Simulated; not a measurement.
# LuVO3: parallel and opposed starts

Aim: find out whether LuVO3 carries moments, and which collinear order costs least.

Main program and level: unnamed code; PBEsol with U = 3.2 eV on V d; plane-wave spin-polarised DFT, collinear, default PAW files, self-consistent single point.

The experiments to compare with:

“Jahn-Teller versus quantum effects in the spin-orbital material LuVO3” (2015, arxiv:1503.07081) reports for LuVO3, orthorhombic perovskite Pbnm (low-temperature phase III), by spherical neutron polarimetry (single crystal): moment (ordered V moment along c, G-type phase III) 1.2 ± 0.02 μB [Moment size normalised with unpolarized neutron intensity data].

**1. Set-up**

It takes space group Pnma (No. 62, orthorhombic). Conventional cell: a = 5.659 Å, b = 7.593 Å, c = 5.242 Å, α = 90.00°, β = 90.00°, γ = 90.00°. Nearest to Lu lie 8 O at 2.18 to 2.72 Å. Nearest to V lie 6 O at 2.00 to 2.10 Å. O has 2 V at 2.04 Å and 2 Lu at 2.18 to 2.26 Å nearest. Nearest to O lie 2 V at 2.00 to 2.10 Å and 3 Lu at 2.20 to 2.72 Å. Farther neighbours and most contacts between anions are not listed.

**2. Run 1 (ferro ++++)**

A self-consistent run from these starting moments shows which magnetic state they lead to.

All moments start parallel, the simplest order.

Contents of input.yaml:

```yaml
crystal:
  lattice:
    - [5.658672, 0.0, 0.0]
    - [0.0, 7.593422, 0.0]
    - [0.0, 0.0, 5.241979]
  atoms:
    - { symbol: Lu, position: [0.928692, 0.75, 0.022912] }
    - { symbol: Lu, position: [0.428692, 0.75, 0.477088] }
    - { symbol: Lu, position: [0.571308, 0.25, 0.522912] }
    - { symbol: Lu, position: [0.071308, 0.25, 0.977088] }
    - { symbol: V, position: [0.5, 0.5, 0.0], spin: 2.0 }
    - { symbol: V, position: [0.5, 0.0, 0.0], spin: 2.0 }
    - { symbol: V, position: [0.0, 0.5, 0.5], spin: 2.0 }
    - { symbol: V, position: [0.0, 0.0, 0.5], spin: 2.0 }
    - { symbol: O, position: [0.445477, 0.25, 0.12963] }
    - { symbol: O, position: [0.186112, 0.93477, 0.190344] }
    - { symbol: O, position: [0.186112, 0.56523, 0.190344] }
    - { symbol: O, position: [0.686112, 0.93477, 0.309656] }
    - { symbol: O, position: [0.686112, 0.56523, 0.309656] }
    - { symbol: O, position: [0.945477, 0.25, 0.37037] }
    - { symbol: O, position: [0.054523, 0.75, 0.62963] }
    - { symbol: O, position: [0.313888, 0.43477, 0.690344] }
    - { symbol: O, position: [0.313888, 0.06523, 0.690344] }
    - { symbol: O, position: [0.813888, 0.43477, 0.809656] }
    - { symbol: O, position: [0.813888, 0.06523, 0.809656] }
    - { symbol: O, position: [0.554523, 0.75, 0.87037] }
magnetization:
  spin_polarized: true
kpoints:
  mp_grid: { grid: [6, 4, 6] }
hamiltonian:
  xc: pbesol
  hubbard:
    sites: [{ species: V, l: d, u_eff: 3.2 }]
    projectors: ortho-atomic
scf:
  occupations: { method: fermi_dirac, width: 0.1 }
checkpoint:
  write: ground.run
  compress: false
  write_wavefunctions: false
  write_every: 100000
```

Launch:

```console
> dft run input.yaml --threads 32 --pin off --max-ram 92160MiB --backend cuda --events-out ev --progress --plain --runs-dir out --max-vram 78GiB
```

Numbers of over 12 decimals in the logs are rounded to 6 here.

The log of the run:

```text
Engine: dft, aarch64-unknown-linux-gnu
Pseudopotentials: kind: paw
Pseudopotential: Lu, paw, valence charge 25, recommended cutoff 420 eV (normal), Lu.paw
Pseudopotential: V, paw, valence charge 13, recommended cutoff 420 eV (normal), V.paw
Pseudopotential: O, paw, valence charge 6, recommended cutoff 420 eV (normal), O.paw
Functional definition: PBEsol
  exchange = pbesol_x
  correlation = pbesol_c
[...]
Crystal: 20 atoms, lattice volume = 225.241 Å³
Basis set: ecut = 420 eV, 4399 PW (Γ)
Bands: 140, of which v1, the nominal top of the filled ones, is band 112 counted from 1 (111 counted from 0)
Symmetry: 8 space group operations
Space group: Pnma (ITA 62), of the structure as read, at distance tolerance 6.1e-5 Å
Magnetic group: BNS 62.441 (UNI 539), of the structure as read, at distance tolerance 6.1e-5 Å
k-points: 48 of 144
Non-local potential: Lu, projectors of the file, l = 0: 3, l = 1: 2, l = 2: 2, l = 3: 3
Non-local potential: V, projectors of the file, l = 0: 3, l = 1: 2, l = 2: 3, l = 3: 1
Non-local potential: O, projectors of the file, l = 0: 2, l = 1: 2, l = 2: 1
PAW form: soft (Blöchl's): semilocal exchange-correlation on the pseudo side does not see the compensation charge
PAW frozen core: Lu, regenerated for the run's functional, and the local potential with it (the file was generated under x = pbe(κ = 0.804, μ = 0.219515), c = pbe(β = 0.066725))
PAW frozen core: V, regenerated for the run's functional, and the local potential with it (the file was generated under x = pbe(κ = 0.804, μ = 0.219515), c = pbe(β = 0.066725))
PAW frozen core: O, regenerated for the run's functional, and the local potential with it (the file was generated under x = pbe(κ = 0.804, μ = 0.219515), c = pbe(β = 0.066725))
PAW one-centre angular grid: Lu, 590 points (default); XC on 64 Gauss nodes
PAW one-centre angular grid: V, 590 points (default); XC on 64 Gauss nodes
PAW one-centre angular grid: O, 110 points (default); XC on 64 Gauss nodes
Initial density: superposition of atomic densities (chi_scale 0.1, normalization cell, long waves kept (reshape's long-wave potential 0.00 eV rms))
Starting moments: Σ|m| = 8 μB on 4 of 20 sites
Initial wavefunctions: pseudopotential atomic-orbital guess
[...]
Functional: x = pbesol(κ = 0.804, μ = 0.123457), c = pbesol(β = 0.046)
SCF iter   1: F=—  HF=-76740.360339 eV  |F-HF|=—  |Δ(HF+E_count)|=         —  Δρ=5.86e-2 (↑5.86e-2 ↓4.91e-2)  dr2=2.33e1  dr2_m=5.57e-1  M=8.000 μB ∫|m|=9.237 μB  β_m=1.00  ethr=3.10e-3  ⟨swp⟩=5.7  Hψ=53666  notcnv=0  defer=2
preconditioner: auto → Kerker (q_TF=auto, 2.726 Å⁻¹)  [metal: Δε(μ)=0.002 eV  Ē_g=14.121 eV  σ=0.100 eV  W_gap=0.00  n_scr=78 (ndim 8)  ℏωp=33.6 eV  f_vac=0.000  D(μ)=11.52/eV (n_scr^D=114)]
spin=Collinear: Kerker preconditioning applied to the charge; magnetization (m = ρ↑ − ρ↓) channel mixes plain (no charge-response kernel on spin).
SCF iter   2: F=—  HF=-76737.431663 eV  |F-HF|=—  |Δ(HF+E_count)|=    2.93e0  Δρ=3.19e-2 (↑3.19e-2 ↓3.00e-2)  dr2=9.38e0  dr2_m=3.14e-2  M=8.000 μB ∫|m|=9.308 μB  β_m=1.00  ethr=3.10e-3  ⟨swp⟩=3.9  Hψ=28848  notcnv=0  defer=813
[...]
SCF iter  15: F=—  HF=-76737.021875 eV  |F-HF|=—  |Δ(HF+E_count)|=   7.12e-3  Δρ=1.14e-3 (↑1.08e-3 ↓1.14e-3)  dr2=9.79e-5  dr2_m=2.51e-3  M=8.000 μB ∫|m|=8.639 μB  β_m=0.30  ethr=1.54e-7  ⟨swp⟩=2.6  Hψ=25810  notcnv=0  defer=1529
Mixer restart at iter 15: flushing history
spin-set hold released at iteration 15 (site moments contracting): the magnetisation degrees of freedom join the quasi-Newton model from the next iteration; the mixer history was flushed
SCF iter  16: F=—  HF=-76737.026179 eV  |F-HF|=—  |Δ(HF+E_count)|=   4.30e-3  Δρ=9.74e-4 (↑9.74e-4 ↓8.79e-4)  dr2=1.31e-4  dr2_m=1.74e-3  M=8.000 μB ∫|m|=8.619 μB  β_m=0.59  ethr=4.37e-8  ⟨swp⟩=2.4  Hψ=24730  notcnv=0  defer=1540
SCF iter  17: F=—  HF=-76737.032793 eV  |F-HF|=—  |Δ(HF+E_count)|=   6.61e-3  Δρ=2.94e-4 (↑2.77e-4 ↓2.94e-4)  dr2=1.40e-4  dr2_m=1.10e-4  M=8.000 μB ∫|m|=8.552 μB  β_m=0.76  ethr=4.37e-8  ⟨swp⟩=3.0  Hψ=32979  notcnv=0  defer=1542
Mixer restart at iter 17: flushing history
SCF iter  18: F=—  HF=-76732.663811 eV  |F-HF|=—  |Δ(HF+E_count)|=         —  Δρ=8.14e-4 (↑8.14e-4 ↓4.70e-5)  dr2=5.59e-4  dr2_m=3.44e-4  M=8.000 μB ∫|m|=8.558 μB  β_m=1.00  ethr=4.37e-8  ⟨swp⟩=3.8  Hψ=35912  notcnv=0  defer=1550
[...]
SCF iter  37: F=-76737.033691 eV  HF=-76737.033691 eV  |F-HF|=3.74e-8  |Δ(HF+E_count)|=   5.64e-7  Δρ=5.19e-6 (↑5.19e-6 ↓8.73e-7)  dr2=2.69e-8  dr2_m=1.30e-8  M=8.000 μB ∫|m|=8.536 μB  ethr=1.61e-11  ⟨swp⟩=4.6  Hψ=46278  notcnv=0
SCF 1 converged in 37 iterations: F = -76737.033691 eV  dr2 = 2.69e-8
  greatest PAW one-centre occupation: 1.000 electrons in one spin orbital (limit 2), on the V atom at site 7 (counted from 0), in its partial waves of l = 0
concurrent solve slots: 30 of 32 are kept, ahead of what memory takes: no pass of the eigensolver takes more rounds on 30
[...]
Symmetry: 4 space group operations
k-points: 60 of 144
[...]
Starting moments: Σ|m| = 8 μB on 4 of 20 sites; this step starts from the density that it was given
[...]
iter 1 solved again at ethr=1.20e-11 eV; its pass at ethr=4.46e-7 eV (dr2=2.69e-8 eV) is discarded
SCF iter   1: F=—  HF=-76737.033691 eV  |F-HF|=—  |Δ(HF+E_count)|=         —  Δρ=5.19e-6 (↑5.19e-6 ↓8.71e-7)  dr2=2.69e-8  dr2_m=1.30e-8  M=8.000 μB ∫|m|=8.536 μB  ethr=1.20e-11  ⟨swp⟩=1.9  Hψ=90141  notcnv=0
preconditioner: auto → Resta (q_TF=auto, 2.726 Å⁻¹)  ε∞=7.8  [insulator: Δε(μ)=1.597 eV  Ē_g=12.864 eV  σ=0.100 eV  W_gap=1.00  n_scr=78 (ndim 8)  ℏωp=33.6 eV  f_vac=0.007  D(μ)=0.01/eV (n_scr^D=0)  ε∞_Penn≈7.8]
spin=Collinear: Resta preconditioning applied to the charge; magnetization (m = ρ↑ − ρ↓) channel mixes plain (no charge-response kernel on spin).
SCF iter   2: F=—  HF=-76737.033691 eV  |F-HF|=—  |Δ(HF+E_count)|=   1.45e-7  Δρ=3.68e-5 (↑3.68e-5 ↓2.66e-5)  dr2=6.50e-6  dr2_m=2.23e-7  M=8.000 μB ∫|m|=8.536 μB  ethr=4.46e-7  ⟨swp⟩=1.0  Hψ=44640  notcnv=0
[...]
SCF iter   4: F=-76737.033692 eV  HF=-76737.033692 eV  |F-HF|=1.77e-8  |Δ(HF+E_count)|=   1.60e-6  Δρ=2.08e-6 (↑2.08e-6 ↓1.54e-6)  dr2=1.31e-8  dr2_m=1.95e-9  M=8.000 μB ∫|m|=8.536 μB  ethr=4.46e-11  ⟨swp⟩=3.1  Hψ=65135  notcnv=0
an SCF along what the orbitals of the run's state read of its open shells (or to have them read: on a GPU, or by another smearing), with 4 of the crystal's symmetry operations given up (60 k-points in place of 48), reached no lower state that the run goes on to. This is no proof of a minimum
concurrent solve slots: 28 of 32 are kept, ahead of what memory takes: no pass of the eigensolver takes more rounds on 28
[...]
iter 1 solved again at ethr=1.20e-11 eV; its pass at ethr=4.46e-7 eV (dr2=2.69e-8 eV) is discarded
SCF iter   1: F=—  HF=-76737.033691 eV  |F-HF|=—  |Δ(HF+E_count)|=         —  Δρ=5.19e-6 (↑5.19e-6 ↓8.71e-7)  dr2=2.69e-8  dr2_m=1.30e-8  M=8.000 μB ∫|m|=8.536 μB  ethr=1.20e-11  ⟨swp⟩=1.8  Hψ=84125  notcnv=0
[...]
SCF iter   2: F=—  HF=-76737.033692 eV  |F-HF|=—  |Δ(HF+E_count)|=   7.80e-7  Δρ=6.71e-5 (↑6.71e-5 ↓4.72e-5)  dr2=2.19e-5  dr2_m=7.70e-7  M=8.000 μB ∫|m|=8.536 μB  ethr=4.46e-7  ⟨swp⟩=1.0  Hψ=41689  notcnv=0
SCF iter   3: F=—  HF=-76737.033689 eV  |F-HF|=—  |Δ(HF+E_count)|=   2.85e-6  Δρ=8.97e-6 (↑8.92e-6 ↓8.97e-6)  dr2=3.14e-7  dr2_m=5.07e-8  M=8.000 μB ∫|m|=8.536 μB  ethr=1.39e-8  ⟨swp⟩=2.0  Hψ=44611  notcnv=0
SCF iter   4: F=-76737.033692 eV  HF=-76737.033692 eV  |F-HF|=7.58e-9  |Δ(HF+E_count)|=   3.32e-6  Δρ=1.55e-6 (↑1.30e-6 ↓1.55e-6)  dr2=1.13e-8  dr2_m=1.11e-9  M=8.000 μB ∫|m|=8.536 μB  ethr=4.46e-11  ⟨swp⟩=3.4  Hψ=62328  notcnv=0
an SCF along what the orbitals of the run's state read of its open shells (or to have them read: on a GPU, or by another smearing), with 4 of the crystal's symmetry operations given up (56 k-points in place of 48), reached no lower state that the run goes on to. This is no proof of a minimum
SCF converged after 37 iterations
Magnetization: 8.0000 μB (116.0000 up, 108.0000 down)
Absolute magnetization: 8.5510 μB (∫|ρ↑−ρ↓|, with the PAW one-centre terms)
Spin contamination: 0.0574 ħ² per cell (⟨S²⟩ above its minimum at these occupations)
Per-site moments (μB) at R_I (Å): [(0.00589811, 0.899694), (0.00589811, 0.899694), (0.00589811, 0.899694), (0.00589811, 0.899694), (1.537394, 0.823893), (1.537394, 0.823893), (1.537394, 0.823893), (1.537394, 0.823893), (-0.010612, 0.841408), (-0.00769607, 0.823893), (-0.00769607, 0.823893), (-0.00769607, 0.823893), (-0.00769607, 0.823893), (-0.010612, 0.841408), (-0.010612, 0.841408), (-0.0076 [...]
Free energy (F): -76737.033691 eV
Harris-Foulkes:  -76737.033691 eV  (|F-HF|=3.74e-8)
Internal energy: -76737.033167 eV  (E = F + TS)
E sigma→0 (E₀):  -76737.033429 eV
Entropy (-TS):   -0.000524 eV (-0.026 meV/atom)
Fermi energy:    14.244587 eV
--- Per-component energies (eV) ---
  E_band       = -331.520171
  E_kinetic    = 5111.166358
  E_local      = -32771.677150  (includes V_loc(G=0)·N_el)
  E_nonlocal   = 2733.555244
  E_hartree    = 13614.270642
  E_xc         = -2260.729190
  E_vxc        = -2815.067449  (∫ρ·V_xc dr)
  E_hubbard    = 7.122216  (on-site DFT+U / exact-exchange correction)
  E_vhub       = -6.890271  (the Hubbard potential's part of the band-sum identity)
  E_paw        = -35193.198257  (= ΣΔE_a)
  E_vpaw       = 188.812573  (= ΣTr[D̂ρ^β])
  E_aug_tail   = 0.030355  (compensation charges beyond the density's cutoff)
  E_ewald      = -27983.364227
  E_core_change = 5.790842  (= ΣΔE_core)
  E_smearing   = -0.000524  (= −TS)
  E_closure    = -0.000000  (closes the sum)
  Σ components = -76737.033691   (vs F -76737.033691, Δ=0.00e0)
Occupation matrices written to <dir>
```

Run time: 45 s. Hardware: 1 × NVIDIA GB200 with 32 threads of Arm Neoverse V2, shared host; peak memory 7.2 GiB; 14 min of CPU time.

Reading the cycles: dr2 is the Hartree energy of the density residual (eV), the measure of convergence; HF is the Harris–Foulkes estimate of the energy, which meets the free energy F at convergence.

Site moment by atom:

| atom | site moment (μB) |
| --- | --- |
| Lu1 | 0.01 |
| Lu2 | 0.01 |
| Lu3 | 0.01 |
| Lu4 | 0.01 |
| V5 | 1.54 |
| V6 | 1.54 |
| V7 | 1.54 |
| V8 | 1.54 |
| O9 | -0.01 |
| O10 | -0.01 |
| O11 | -0.01 |
| O12 | -0.01 |
| O13 | -0.01 |
| O14 | -0.01 |
| O15 | -0.01 |
| O16 | -0.01 |
| O17 | -0.01 |
| O18 | -0.01 |
| O19 | -0.01 |
| O20 | -0.01 |

The run ends ferromagnetic, with moments up to 1.54 μB.

**3. Order 2, typed as antiferro +−−+**

Opposed moments come next; the k mesh has the same density, so that energies compare.

The shells start from the occupation matrices of the lowest run so far, in the hope that the orders share one orbital state.

input.yaml: that of step 2 with these lines changed.

```diff
@@ -11,4 +11,4 @@
     - { symbol: V, position: [0.5, 0.5, 0.0], spin: 2.0 }
-    - { symbol: V, position: [0.5, 0.0, 0.0], spin: 2.0 }
-    - { symbol: V, position: [0.0, 0.5, 0.5], spin: 2.0 }
+    - { symbol: V, position: [0.5, 0.0, 0.0], spin: -2.0 }
+    - { symbol: V, position: [0.0, 0.5, 0.5], spin: -2.0 }
     - { symbol: V, position: [0.0, 0.0, 0.5], spin: 2.0 }
@@ -33,3 +33,64 @@
   hubbard:
-    sites: [{ species: V, l: d, u_eff: 3.2 }]
+    occupation_matrices:
+      a4_more:
+        matrix:
+          - [0.5673, 0.2458, -0.136, -0.1551, 0.2065]
+          - [0.2458, 0.4641, -0.0176, -0.1028, 0.1893]
+          - [-0.136, -0.0176, 0.4648, 0.244, 0.2361]
+          - [-0.1551, -0.1028, 0.244, 0.5352, 0.1581]
+          - [0.2065, 0.1893, 0.2361, 0.1581, 0.6142]
+      a4_less:
+        matrix:
+          - [0.1184, -0.0518, -0.0247, 0.03, -0.0091]
+          - [-0.0518, 0.1684, 0.0204, 0.0032, -0.0343]
+          - [-0.0247, 0.0204, 0.1205, -0.0504, -0.0026]
+          - [0.03, 0.0032, -0.0504, 0.1545, -0.0211]
+          - [-0.0091, -0.0343, -0.0026, -0.0211, 0.0951]
+      a5_more:
+        matrix:
+          - [0.5673, 0.2458, 0.136, -0.1551, -0.2065]
+          - [0.2458, 0.4641, 0.0176, -0.1028, -0.1893]
+          - [0.136, 0.0176, 0.4648, -0.244, 0.2361]
+          - [-0.1551, -0.1028, -0.244, 0.5352, -0.1581]
+          - [-0.2065, -0.1893, 0.2361, -0.1581, 0.6142]
+      a5_less:
+        matrix:
+          - [0.1184, -0.0518, 0.0247, 0.03, 0.0091]
+          - [-0.0518, 0.1684, -0.0204, 0.0032, 0.0343]
+          - [0.0247, -0.0204, 0.1205, 0.0504, -0.0026]
+          - [0.03, 0.0032, 0.0504, 0.1545, 0.0211]
+          - [0.0091, 0.0343, -0.0026, 0.0211, 0.0951]
+      a6_more:
+        matrix:
+          - [0.5673, -0.2458, 0.136, -0.1551, 0.2065]
+          - [-0.2458, 0.4641, -0.0176, 0.1028, -0.1893]
+          - [0.136, -0.0176, 0.4648, -0.244, -0.2361]
+          - [-0.1551, 0.1028, -0.244, 0.5352, 0.1581]
+          - [0.2065, -0.1893, -0.2361, 0.1581, 0.6142]
+      a6_less:
+        matrix:
+          - [0.1184, 0.0518, 0.0247, 0.03, -0.0091]
+          - [0.0518, 0.1684, 0.0204, -0.0032, 0.0343]
+          - [0.0247, 0.0204, 0.1205, 0.0504, 0.0026]
+          - [0.03, -0.0032, 0.0504, 0.1545, -0.0211]
+          - [-0.0091, 0.0343, 0.0026, -0.0211, 0.0951]
+      a7_more:
+        matrix:
+          - [0.5673, -0.2458, -0.136, -0.1551, -0.2065]
+          - [-0.2458, 0.4641, 0.0176, 0.1028, 0.1893]
+          - [-0.136, 0.0176, 0.4648, 0.244, -0.2361]
+          - [-0.1551, 0.1028, 0.244, 0.5352, -0.1581]
+          - [-0.2065, 0.1893, -0.2361, -0.1581, 0.6142]
+      a7_less:
+        matrix:
+          - [0.1184, 0.0518, -0.0247, 0.03, 0.0091]
+          - [0.0518, 0.1684, -0.0204, -0.0032, -0.0343]
+          - [-0.0247, -0.0204, 0.1205, -0.0504, 0.0026]
+          - [0.03, -0.0032, -0.0504, 0.1545, 0.0211]
+          - [0.0091, -0.0343, 0.0026, 0.0211, 0.0951]
+    sites:
+      - { site: 4, l: d, u_eff: 3.2, starting_ns: [{ spin: up, occupation_matrix: a4_more }, { spin: down, occupation_matrix: a4_less }] }
+      - { site: 5, l: d, u_eff: 3.2, starting_ns: [{ spin: up, occupation_matrix: a5_less }, { spin: down, occupation_matrix: a5_more }] }
+      - { site: 6, l: d, u_eff: 3.2, starting_ns: [{ spin: up, occupation_matrix: a6_less }, { spin: down, occupation_matrix: a6_more }] }
+      - { site: 7, l: d, u_eff: 3.2, starting_ns: [{ spin: up, occupation_matrix: a7_more }, { spin: down, occupation_matrix: a7_less }] }
     projectors: ortho-atomic
@@ -37,2 +98,3 @@
   occupations: { method: fermi_dirac, width: 0.1 }
+  lower_state_search: "off"
 checkpoint:
```

The log of the run:

```text
[...]
Crystal: 20 atoms, lattice volume = 225.241 Å³
Basis set: ecut = 420 eV, 4399 PW (Γ)
Bands: 140, of which v1, the nominal top of the filled ones, is band 112 counted from 1 (111 counted from 0)
Symmetry: 4 space group operations
[...]
k-points: 56 of 144
[...]
Starting moments: Σ|m| = 8 μB on 4 of 20 sites
Starting magnetic order: altermagnet, d-wave, planar spin-momentum locking; spin-degenerate planes through Γ normal to [0 0 1], [0 1 0] of the run's lattice
[...]
SCF iter   1: F=—  HF=-76742.683175 eV  |F-HF|=—  |Δ(HF+E_count)|=         —  Δρ=5.92e-2 (↑5.92e-2 ↓5.92e-2)  dr2=2.30e1  dr2_m=1.32e0  M=0.000 μB ∫|m|=8.216 μB  β_m=1.00  ethr=3.10e-3  ⟨swp⟩=5.4  Hψ=63986  notcnv=0  defer=6
[...]
SCF iter   2: F=—  HF=-76739.372564 eV  |F-HF|=—  |Δ(HF+E_count)|=    3.31e0  Δρ=3.13e-2 (↑3.13e-2 ↓3.13e-2)  dr2=8.19e0  dr2_m=3.35e-2  M=-0.000 μB ∫|m|=8.276 μB  β_m=1.00  ethr=3.10e-3  ⟨swp⟩=4.0  Hψ=34006  notcnv=0  defer=1436
[...]
SCF iter   5: F=—  HF=-76736.838595 eV  |F-HF|=—  |Δ(HF+E_count)|=   1.55e-1  Δρ=3.98e-3 (↑3.98e-3 ↓3.98e-3)  dr2=8.20e-2  dr2_m=2.17e-4  M=-0.000 μB ∫|m|=8.280 μB  β_m=0.30  ethr=1.10e-4  ⟨swp⟩=2.7  Hψ=32446  notcnv=0  defer=1728
[...]
SCF iter  10: F=—  HF=-76736.955379 eV  |F-HF|=—  |Δ(HF+E_count)|=   6.81e-4  Δρ=1.60e-4 (↑1.60e-4 ↓1.60e-4)  dr2=1.80e-4  dr2_m=8.62e-6  M=-0.000 μB ∫|m|=8.207 μB  β_m=0.90  ethr=2.37e-7  ⟨swp⟩=2.3  Hψ=26305  notcnv=0  defer=1698
[...]
SCF iter  25: F=—  HF=-76736.955868 eV  |F-HF|=—  |Δ(HF+E_count)|=   1.08e-5  Δρ=1.19e-5 (↑1.19e-5 ↓1.19e-5)  dr2=2.10e-7  dr2_m=1.44e-7  M=0.000 μB ∫|m|=8.208 μB  β_m=0.27  ethr=1.26e-10  ⟨swp⟩=3.0  Hψ=39043  notcnv=0  defer=1698
[...]
SCF iter  27: F=-76736.955897 eV  HF=-76736.955897 eV  |F-HF|=5.23e-8  |Δ(HF+E_count)|=   7.65e-6  Δρ=3.96e-6 (↑3.96e-6 ↓3.94e-6)  dr2=3.21e-8  dr2_m=1.55e-8  M=0.000 μB ∫|m|=8.208 μB  ethr=4.34e-11  ⟨swp⟩=6.1  Hψ=78597  notcnv=0
SCF 1 converged in 27 iterations: F = -76736.955897 eV  dr2 = 3.21e-8
[...]
SCF converged after 27 iterations
Magnetization: 0.0000 μB (112.0000 up, 112.0000 down)
Absolute magnetization: 8.2119 μB (∫|ρ↑−ρ↓|, with the PAW one-centre terms)
[...]
Per-site moments (μB) at R_I (Å): [(-1.0360923489921343e-8, 0.899694), (-1.0360923031248225e-8, 0.899694), (-1.0360923477034352e-8, 0.899694), (-1.0360923241647953e-8, 0.899694), (1.497116, 0.823893), (-1.497116, 0.823893), (-1.497116, 0.823893), (1.497116, 0.823893), (-2.465911267501745e-8, 0.841408), (-0.012091, 0.823893), (0.012091, 0.823893), (0.012091, 0.823893), (-0.012091, 0.823893), (-2.4659112562053727e-8, 0.841408), (-2.4659112389733794e-8, 0.841408 [...]
Free energy (F): -76736.955897 eV
[...]
Internal energy: -76736.955674 eV  (E = F + TS)
E sigma→0 (E₀):  -76736.955785 eV
Entropy (-TS):   -0.000223 eV (-0.011 meV/atom)
Fermi energy:    14.227963 eV
[...]
--- Specified on-site occupations, and those of the state reported ---
  electrons in the specified blocks: 13.2100 specified, 13.1954 found
  site 6 (l=d) ↓: largest change of an orbital's occupation 0.0646; electrons 2.6456 specified, 2.6125 found; spectral distance 0.0248
[...]
site 4 (l=d) ↑: largest change of an orbital's occupation 0.0646; electrons 2.6456 specified, 2.6125 found; spectral distance 0.0248
[...]
Occupation matrices written to <dir>
```

Elapsed: 8.2 s, on 1 × NVIDIA GB200 with 32 threads; peak memory 1.7 GiB.

Site moment by atom:

| atom | site moment (μB) |
| --- | --- |
| Lu1 | 0.00 |
| Lu2 | 0.00 |
| Lu3 | 0.00 |
| Lu4 | 0.00 |
| V5 | 1.50 |
| V6 | -1.50 |
| V7 | -1.50 |
| V8 | 1.50 |
| O9 | 0.00 |
| O10 | -0.01 |
| O11 | 0.01 |
| O12 | 0.01 |
| O13 | -0.01 |
| O14 | 0.00 |
| O15 | 0.00 |
| O16 | -0.01 |
| O17 | 0.01 |
| O18 | 0.01 |
| O19 | -0.01 |
| O20 | 0.00 |

The run ends antiferromagnetic, with moments up to 1.50 μB, 3.89 meV an atom above the first run in free energy.

(Continued in part 2 of 3.)

[Logs and program files are shortened in this print: banners, set-up blocks, solver, clock and traceback lines can be left out without a mark of their own.]

[Logs are printed without paths, hosts, clocks, repeated set-up lines and the standing remarks that a program may print on its own settings, such as how far it seeks lower states.]

[Hosts, paths, dates, database ids (printed as entryN), source tags and the programs' standing remarks are cut or masked in the printed files.]

[Where a cell is said to come from a database of computed structures, the database is the Materials Project.]
